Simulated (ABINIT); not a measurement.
# Li3OBr (Pm-3m): RPA correlation energy against the basis, part 2 of 2

Wanted: RPA correlation energy of Li3OBr (Pm-3m), with cost.

ABINIT 10.8.3.22 (patched build); LDA and many-body steps on it, plane waves.

So far. Step 2 (Empty states on the mesh, 2×2×2 mesh, 212 bands): On this mesh the gap is 4.253 eV. Step 3 (RPA energy: 2×2×2 mesh, 41 bands, screening to 43.5 eV): Local fields lower ε∞ by 9 %. On a Γ-centred mesh this coarse the value itself is usually too large, while a short band sum pulls it down.

### Step 5. RPA energy: 2×2×2 mesh, 130 bands, screening to 108.8 eV

Level of this step: RPA screening on LDA, plane waves, norm-conserving pseudopotentials (ABINIT).

Contents of run.abi:

```
acell 3*1.0 Angstrom
rprim 
  3.948643000000 0.000000000000 0.000000000000
  0.000000000000 3.948643000000 0.000000000000
  0.000000000000 0.000000000000 3.948643000000
ntypat 3
znucl 3 35 8
natom 5
typat 1 1 1 2 3
xred 
  0.500000000000 0.000000000000 0.000000000000
  0.000000000000 0.000000000000 0.500000000000
  0.000000000000 0.500000000000 0.000000000000
  0.500000000000 0.500000000000 0.500000000000
  0.000000000000 0.000000000000 0.000000000000
pp_dirpath "pseudos"
pseudos "Li.upf, Br.upf, O.upf"
ecut 36
ngkpt 2 2 2
nshiftk 1
shiftk 0 0 0
kptopt 1
chksymbreak 0
istwfk *1
occopt 1
irdwfk 1
optdriver 3
nband 130
ecuteps 4
inclvkb 2
awtr 1
symchi 1
gwcalctyp 1
nfreqre 0
nfreqim 8
gwrpacorr 1
indata_prefix "in"
outdata_prefix "out"
tmpdata_prefix "tmp"
```

Run with:

```sh
> abinit run.abi > log
```

Numbers of over 12 decimals in the logs are rounded to 6 here.

What it wrote:

```text
.Version 10.8.3.22 of ABINIT. v10.8.2 released Aug 2026.

 Symmetries : space group Pm -3 m (#221); Bravais cP (primitive cubic)
[... echo of the input left out ...]
== DATASET  1 ==================================================================
-   mpi_nproc: 1, omp_nthreads: -1 (-1 if OMP is not activated)

--- !DatasetInfo
iteration_state: {dtset: 1, }
dimensions: {natom: 5, nkpt: 4, mband: 130, nsppol: 1, nspinor: 1, nspden: 1, mpw: 4337, }
cutoff_energies: {ecut:  36.0, pawecutdg:  -1.0, }
[...]
[... chi0 elements left out ...]
  [... further frequencies ...]

 For q-point:  0.000010 0.000020 0.000030
  dielectric constant =   4.4687
  dielectric constant without local fields =   5.0224

  Average fulfillment of the sum rule on Im[epsilon] for q-point    1 :     77.23  [%]
[... wings left out ...]
  q-point number  2        q = ( 0.500000, 0.000000, 0.000000) [r.l.u.]
--------------------------------------------------------------------------------
[... chi0 elements left out ...]
  [... further frequencies ...]

  Average fulfillment of the sum rule on Im[epsilon] for q-point    2 :     82.33  [%]

 [... 2 further q-points ...]
```

The job ended after 8.9 s (1 MPI rank of AMD EPYC 9R45, shared host; peak memory 0.29 GiB).

Numbers from this step:

- ε∞ with local fields, on this mesh, along the program's q direction: 4.469
- the same without local fields: 5.022
- plasma frequency: 22.20 eV
- plane waves in the screening matrix: 171
- RPA correlation energy: -17.30 eV

### Step 6. RPA energy: 2×2×2 mesh, 194 bands, screening to 144.2 eV

run.abi: that of step 5 with these lines changed.

```diff
@@ -27,4 +27,4 @@
 optdriver 3
-nband 130
-ecuteps 4
+nband 194
+ecuteps 5.3
 inclvkb 2
```

Run with:

```sh
> abinit run.abi > log
```

What it wrote:

```text
.Version 10.8.3.22 of ABINIT. v10.8.2 released Aug 2026.

 Symmetries : space group Pm -3 m (#221); Bravais cP (primitive cubic)
[... echo of the input left out ...]
== DATASET  1 ==================================================================
-   mpi_nproc: 1, omp_nthreads: -1 (-1 if OMP is not activated)

--- !DatasetInfo
iteration_state: {dtset: 1, }
dimensions: {natom: 5, nkpt: 4, mband: 194, nsppol: 1, nspinor: 1, nspden: 1, mpw: 4337, }
cutoff_energies: {ecut:  36.0, pawecutdg:  -1.0, }
[...]
[... chi0 elements left out ...]
  [... further frequencies ...]

 For q-point:  0.000010 0.000020 0.000030
  dielectric constant =   4.4612
  dielectric constant without local fields =   5.0240

  Average fulfillment of the sum rule on Im[epsilon] for q-point    1 :     84.66  [%]
[... wings left out ...]
  q-point number  2        q = ( 0.500000, 0.000000, 0.000000) [r.l.u.]
--------------------------------------------------------------------------------
[... chi0 elements left out ...]
  [... further frequencies ...]

  Average fulfillment of the sum rule on Im[epsilon] for q-point    2 :     88.49  [%]

 [... 2 further q-points ...]
```

Wall time 16 s (1 MPI rank); peak memory 0.38 GiB.

Numbers from this step:

```yaml
eps_infinity_with_local_fields_on_this_mesh_along_the_program_s_q_direction: 4.461
the_same_without_local_fields: 5.024
plasma_frequency: 22.20 eV
plane_waves_in_the_screening_matrix: 251
rpa_correlation_energy: -19.88 eV
```

### Step 7. RPA energy: 2×2×2 mesh, 75 bands, screening to 136.1 eV, 2 frequencies

run.abi: that of step 6 with these lines changed.

```diff
@@ -27,4 +27,4 @@
 optdriver 3
-nband 194
-ecuteps 5.3
+nband 75
+ecuteps 5
 inclvkb 2
@@ -34,3 +34,3 @@
 nfreqre 0
-nfreqim 8
+nfreqim 2
 gwrpacorr 1
```

Run with:

```sh
> abinit run.abi > log
```

What it wrote:

```text
.Version 10.8.3.22 of ABINIT. v10.8.2 released Aug 2026.

 Symmetries : space group Pm -3 m (#221); Bravais cP (primitive cubic)
[... echo of the input left out ...]
== DATASET  1 ==================================================================
-   mpi_nproc: 1, omp_nthreads: -1 (-1 if OMP is not activated)

--- !DatasetInfo
iteration_state: {dtset: 1, }
dimensions: {natom: 5, nkpt: 4, mband: 75, nsppol: 1, nspinor: 1, nspden: 1, mpw: 4337, }
cutoff_energies: {ecut:  36.0, pawecutdg:  -1.0, }
[...]
[... chi0 elements left out ...]
  [... further frequencies ...]

 For q-point:  0.000010 0.000020 0.000030
  dielectric constant =   4.4535
  dielectric constant without local fields =   5.0159

  Average fulfillment of the sum rule on Im[epsilon] for q-point    1 :     61.81  [%]
[... wings left out ...]
  q-point number  2        q = ( 0.500000, 0.000000, 0.000000) [r.l.u.]
--------------------------------------------------------------------------------
[... chi0 elements left out ...]
  [... further frequencies ...]

  Average fulfillment of the sum rule on Im[epsilon] for q-point    2 :     69.62  [%]

 [... 2 further q-points ...]
```

Run time: 5.2 s. Hardware: 1 MPI rank; peak memory 0.2 GiB.

This step gave:

| Property | Result |
| --- | --- |
| ε∞ with local fields, on this mesh, along the program's q direction | 4.454 |
| the same without local fields | 5.016 |
| plasma frequency | 22.20 eV |
| plane waves in the screening matrix | 251 |
| RPA correlation energy | -15.56 eV |

### Step 8. The rungs together

Times are wall times on 1 MPI rank of AMD EPYC 9R45, shared host, good to a factor of about two.

```
bands  cutoff (eV)  plane waves  frequencies  E_c (eV/atom)   time
   41         43.5           33            8         -1.516  2.8 s
   75         70.7           81            8         -2.573  4.5 s
  130        108.8          171            8         -3.459  8.9 s
  194        144.2          251            8         -3.976   16 s
   75        136.1          251            2         -3.111  5.2 s
```

### Step 9. What came out

| Property | Result |
| --- | --- |
| 2×2×2 mesh, 41 bands, screening to 43.5 eV | -1.516 eV/atom |
| 2×2×2 mesh, 75 bands, screening to 70.7 eV | -2.573 eV/atom |
| 2×2×2 mesh, 130 bands, screening to 108.8 eV | -3.459 eV/atom |
| 2×2×2 mesh, 194 bands, screening to 144.2 eV | -3.976 eV/atom |
| limit by the two highest rungs | -4.96 eV/atom |

**Reading.** Rows off the diagonal of bands and cutoff are checks and stay out of the ladder. The energy is still falling: −0.517 eV/atom over the last rung. A line in cutoff^(−3/2) puts the limit near -4.96 eV/atom, 25 % beyond the top rung; the pair below gives -4.43, so the estimate is rough. The value holds the valence electrons of these pseudopotentials alone, on one mesh; differences between structures converge far faster than the total.

[Paths, hosts, dates, memory and timing lines, banners, echoed tables and standing remarks are left out of the program output.]

[Logs are printed without paths, hosts, clocks, repeated set-up lines and the standing remarks that a program may print on its own settings, such as how far it seeks lower states.]

[Runs of the session that timed out or met a known fault of the program may be left out.]

[Hosts, paths, dates, database ids (printed as entryN), source tags and the programs' standing remarks are cut or masked in the printed files.]

[G0W0 gaps are taken among the corrected bands and points alone; a level outside them can change the order at an edge.]

[Where the unnamed code stands beside ABINIT at settings called matched, ABINIT's density can come from a denser mesh and the files from another edition; pairs whose starting gaps differed by over 0.03 eV were left out, so agreement reads better than it is.]
